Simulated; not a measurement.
# One crystal, many levels of theory: TiNCl (layers cut from the bulk crystal), part 2 of 2

Wanted: a ladder of band gaps for TiNCl (layers cut from the bulk crystal), from density functionals to G0W0.

Density functionals, hybrids and G0W0, plane waves, PAW. Known limits of the many-body steps: finite bands, screening cutoff and k mesh; no spin-orbit coupling in G0W0; screening cutoff under 40 eV in some runs; crude mesh.

So far. Step 5 (HSE06 on the 4×4×1 mesh): Over mesh and listed points the gap is 1.608 eV, direct, at k = Γ. HSE06 against PBEsol: 1.608 − 0.529 = +1.079 eV. The runs also differ in mesh (6×6×1 and 4×4×1), so how much of this comes from the functional alone is not known. The program's warnings for this run: metallic iterate; xc potential rough in thin density. Step 6 (PBE0 on the 4×4×1 mesh): Over mesh and listed points the gap is 2.300 eV, direct, at k = Γ.

## Step 7: G0W0@PBEsol, 6×4×1 mesh, 499 empty bands, screening to 65 eV, PAW set soft_1 files

G0W0 replaces the xc potential by a self-energy built once from the orbitals of the start. Levels are corrected in the window of bands that the input names, at points of the mesh.

This step: G0W0 on PBEsol, plane waves, PAW; PAW set soft_1.

Input file input.yaml:

```yaml
crystal:
  lattice:
    - [3.2132973075, 0.0, 0.0]
    - [0.0, 3.9022373204, 0.0]
    - [0.0, 0.0, 33.5]
  atoms:
    - { symbol: Cl, position: [0.0, 0.0, 0.4228414415] }
    - { symbol: Ti, position: [0.5, 0.0, 0.477159103] }
    - { symbol: "N", position: [0.5, 0.5, 0.4883901801] }
    - { symbol: "N", position: [0.0, 0.0, 0.5116098199] }
    - { symbol: Ti, position: [0.0, 0.5, 0.522840897] }
    - { symbol: Cl, position: [0.5, 0.5, 0.5771585585] }
  periodic: [true, true, false]
kpoints:
  mp_grid: { grid: [6, 4, 1] }
hamiltonian:
  xc: pbesol
  pseudopotentials: { kind: paw, paw: { folder: soft_1 }, xc_functional: pbe }
scf:
  occupations: { method: fixed }
  convergence: { dr2_threshold: 1.0e-10 }
gw:
  n_empty_bands: 499
  ecut_chi: 65.0
  qp_bands: [v2, c2]
  qp_kpoints: band_edges
  screening: { model: contour_deformation }
```

Command:

```
dft run input.yaml --threads 4 --pin off --max-ram 17510MiB --backend cpu --events-out ev --progress --plain --runs-dir out
```

Numbers of over 12 decimals in the logs are rounded to 6 here.

Log:

```text
[...]
Crystal: 6 atoms, lattice volume = 420.058 Å³
Basis set: ecut = 420 eV, 8329 PW (Γ)
Bands: 30, of which v1, the nominal top of the filled ones, is band 24 counted from 1 (23 counted from 0)
Symmetry: 8 space group operations
[...]
k-points: 12 of 24
[...]
7    26     -4.7314   -13.2153    -6.1503   -20.9029  0.5917    -3.5369    -3.1941  root ?
    10    23     -7.7071   -20.8657     2.8528   -18.1197  0.6037    -7.6028    -7.6003  root
    10    24     -7.7071   -20.8657     2.8528   -18.1197  0.6037    -7.6028    -7.6003  root
    10    25     -4.7326   -13.4180    -5.9542   -20.9588  0.5929    -3.5221    -3.1461  root ?
    10    26     -4.7326   -13.4180    -5.9542   -20.9588  0.5929    -3.5221    -3.1461  root ?
[key lines of the parts left out:]
SCF converged after 15 iterations
Free energy (F): -7836.178687 eV
Fermi energy:    -6.376511 eV
```

Elapsed: 9.7 min, on 4 threads of Arm Neoverse N1, shared host; peak memory 3.5 GiB; 37 min of CPU time.

Numbers from this step:

```yaml
bands_summed: 523
plane_waves_in_the_screening_matrix: 505
g0w0_gap_over_the_corrected_points: 1.839 eV
k_of_the_valence_top: 0, 0, 0
k_of_the_conduction_bottom: 0, 0, 0
starting_gap_on_the_mesh: 0.5360 eV
z_at_the_valence_top: 0.6129
z_at_the_conduction_bottom: 0.6046
least_direct_g0w0_gap_over_the_corrected_points: 1.839 eV
```

Over 4 of 12 irreducible mesh points the G0W0 gap is 1.839 eV, direct, at k = Γ. The PBEsol gap of this run on the mesh is 0.536 eV. The two states that bound the G0W0 gap lie that far apart at the start, so the correction of the gap is 1.839 − 0.536 = +1.303 eV. The program marks 8 of the 16 corrected levels as in doubt (energies apart, Z under floor), among them the conduction bottom.

## Step 8: Gap and time by level

Each gap is the least one over the points named; times are wall times on shared hosts, not benchmarks. A G0W0 time includes the run's own self-consistent start. Runs with listed points see these and the mesh alone, so an edge that moves elsewhere is missed. Rows marked * are further runs, not shown as steps, whose inputs differ from the G0W0 step on the same start in the columns given; solver thresholds can differ too. Rows marked ? have an edge level that the program doubts.

```tsv
level	mesh	files, cutoff	bands summed, screening	points	gap (eV)	valence top	conduction bottom	least direct gap (eV)	time
PBEsol	6×6×1	soft_1 PAW, 420 eV	-	mesh and path	0.529	Γ	Γ	0.529	18 s
PBEsol+SOC	8×6×1	soft_1 PAW, 420 eV	-	mesh and path	0.534	Γ	Γ	0.534	2.7 min
r2SCAN	8×6×1	soft_1 PAW, 500 eV	-	mesh and listed points	0.867	Γ	Γ	0.867	29 s
HSE06	4×4×1	soft_1 PAW, 420 eV	-	mesh and listed points	1.608	Γ	Γ	1.608	2.8 min
PBE0	4×4×1	soft_1 PAW, 420 eV	-	mesh and listed points	2.300	Γ	Γ	2.300	2.6 min
G0W0@PBEsol*?	6×4×1	soft_1 PAW, 420 eV	106, 19.5 eV	4 of 12 irreducible mesh points	2.560	Γ	Γ	2.560	74 s
G0W0@PBEsol*?	6×4×1	soft_1 PAW, 420 eV	256, 39 eV	4 of 12 irreducible mesh points	1.969	Γ	Γ	1.969	2.6 min
G0W0@PBEsol?	6×4×1	soft_1 PAW, 420 eV	523, 65 eV	4 of 12 irreducible mesh points	1.839	Γ	Γ	1.839	9.7 min
G0W0@PBEsol*?	8×6×1	soft_1 PAW, 420 eV	256, 39 eV	6 of 20 irreducible mesh points	1.875	Γ	Γ	1.875	6.9 min
G0W0@PBEsol*?	2×2×1	soft_1 PAW, 420 eV	256, 39 eV	all 4 irreducible mesh points	1.479	Γ	Γ	1.479	34 s
```

## Step 9: Results

```yaml
pbesol_over_mesh_and_path: 0.529 eV
pbesol_soc_over_mesh_and_path: 0.534 eV
r2scan_over_mesh_and_listed_points: 0.867 eV
hse06_over_mesh_and_listed_points: 1.608 eV
pbe0_over_mesh_and_listed_points: 2.300 eV
g0w0_pbesol_523_bands_6x4x1_over_4_of_12_irreducible_mesh_points: 1.839 eV
known_limits: finite bands, screening cutoff and k mesh; no spin-orbit coupling in G0W0; screening cutoff under 40 eV in some runs; crude mesh
```

What this shows: The rows run from 0.529 eV (PBEsol) to 2.560 eV (G0W0@PBEsol (106 bands, 6×4×1)). They differ in mesh, plane-wave cutoff, bands and screening cutoff of G0W0 and the points over which the gap was sought as well as in level, so only pairs that share these are like for like. PBE0 against HSE06: 2.300 − 1.608 = +0.692 eV, with the same mesh, files and cutoff, and both edges at the same k points. G0W0@PBEsol (523 bands, 6×4×1) moves the gap of its own start on the mesh by 1.839 − 0.536 = +1.303 eV, between the same two levels. Both edges that PBEsol shows over mesh and path lie at k points where levels were corrected. Levels at other points were not corrected, so a lower G0W0 gap elsewhere in the zone is not ruled out. What spin-orbit coupling does to the G0W0 levels was not computed, so no sum with the G0W0 gap is formed. For G0W0@PBEsol: from 106 bands and 19.5 eV to 523 bands and 65 eV the gap moves by 1.839 − 2.560 = −0.721 eV (rung by rung 2.560, 1.969, 1.839 eV); bands and screening cutoff rise together, so their parts are not told apart. An edge row is in doubt in the runs with 106, 256 and 523 bands, so no limit is drawn and it is not known. With the 8×6×1 mesh in place of the 6×4×1 mesh and all else as in the G0W0@PBEsol row with 256 bands, the gap differs by 1.875 − 1.969 = −0.094 eV, and that of the start by 0.533 − 0.536 = −0.003 eV. The program doubts an edge level of G0W0@PBEsol with 256 bands (8×6×1, soft_1 PAW). The program doubts an edge level of G0W0@PBEsol with 256 bands (6×4×1, soft_1 PAW). With the 2×2×1 mesh in place of the 6×4×1 mesh and all else as in the G0W0@PBEsol row with 256 bands, the gap differs by 1.479 − 1.969 = −0.490 eV, and that of the start by 0.430 − 0.536 = −0.106 eV. The program doubts an edge level of G0W0@PBEsol with 256 bands (2×2×1, soft_1 PAW). The program doubts an edge level of G0W0@PBEsol with 256 bands (6×4×1, soft_1 PAW). For G0W0@PBEsol (523 bands, 6×4×1): the program marks 8 of the 16 corrected levels as in doubt (energies apart, Z under floor), among them the conduction bottom. The G0W0 runs are scalar-relativistic. G0W0 is shown with one set of atomic data (soft_1 PAW), so the error from the files is not known here. A screening cutoff under 40 eV is crude: G0W0@PBEsol with 106 bands at 19.5 eV and G0W0@PBEsol with 256 bands at 39 eV. The 2×2×1 mesh is crude for this cell: the images of its supercell lie only 6 Å apart. Failed or unusable runs of this series, left out of the table: G0W0@HSE06 (6×4×1 mesh, soft_1 PAW files, 420 eV, 232 empty bands) reached its time limit after 20 min; G0W0@PBEsol (6×4×1 mesh, soft_1 PAW files, 420 eV, 918 empty bands) reached its time limit after 25 min.

[Paths, hosts, dates, memory and timing lines, banners, echoed tables and standing remarks are left out of the program output.]

[Logs are printed without paths, hosts, clocks, repeated set-up lines and the standing remarks that a program may print on its own settings, such as how far it seeks lower states.]

[Runs of the session that timed out or met a known fault of the program may be left out.]

[Cells called generated may have been cut or substituted from an entry of the Crystallography Open Database or the Materials Project.]

[Hosts, paths, dates, database ids (printed as entryN), source tags and the programs' standing remarks are cut or masked in the printed files.]
